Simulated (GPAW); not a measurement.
Two runs on Al2O3 (Corundum).

```xyz
10
Lattice="2.3802 1.3742 4.3319 -2.3802 1.3742 4.3319 0.0000 -2.7485 4.3319" Properties=species:S:1:pos:R:3 pbc="T T T"
Al    0.0000    0.0000    4.5765
Al    0.0000    0.0000    1.9213
Al    0.0000    0.0000    8.4191
Al    0.0000    0.0000   11.0743
O    -0.9203    1.3742    7.5808
O    -0.7300   -1.4841    7.5808
O     1.6503    0.1099    7.5808
O     0.9203   -1.3742    5.4148
O     0.7300    1.4841    5.4148
O    -1.6503   -0.1099    5.4148
```

The cell and positions come from the Crystallography Open Database and are kept as given unless a step says otherwise.

The first (GPAW, G0W0 on PBE, PAW, 4×4×4 mesh, 253 bands, screening to 120 eV, Godby-Needs plasmon pole) moved the gap on the mesh from 6.23 eV to 8.78 eV.

What gap does the second give (GPAW, one-shot Hartree-Fock on PBE, PAW, 4×4×4 mesh, static)?

16.90 eV, that is +8.12 eV from the first. Without screening, exchange opens the gap far too much.

Wall times in the study that this comes from, which may hold more runs than are used here (GPAW, Al2O3, 10 atoms, cutoff 600 eV), all on 8 MPI ranks of Arm Neoverse V2, shared host:

| run | level | k-mesh | bands | screening cutoff | frequencies | wall time |
| --- | --- | --- | --- | --- | --- | --- |
| SCF | PBE | 6×6×6 | – | – | – | 26 s |
| states at fixed density | PBE | 4×4×4 | 556 | – | – | 54 s |
| G0W0 | PBE | 4×4×4 | 253 | 120 eV | plasmon pole | 4 min |
| hybrid levels | Hartree-Fock on PBE | 4×4×4 | – | – | – | 3.4 s |

Each time is that of one step. Some steps read the files of earlier runs, which need not all be listed here.

[Paths, hosts, dates, memory and timing lines, banners, echoed tables and standing remarks are left out of the program output.]

[Logs are printed without paths, hosts, clocks, repeated set-up lines and the standing remarks that a program may print on its own settings, such as how far it seeks lower states.]

[Runs of the session that timed out or met a known fault of the program may be left out.]

[Hosts, paths, dates, database ids (printed as entryN), source tags and the programs' standing remarks are cut or masked in the printed files.]
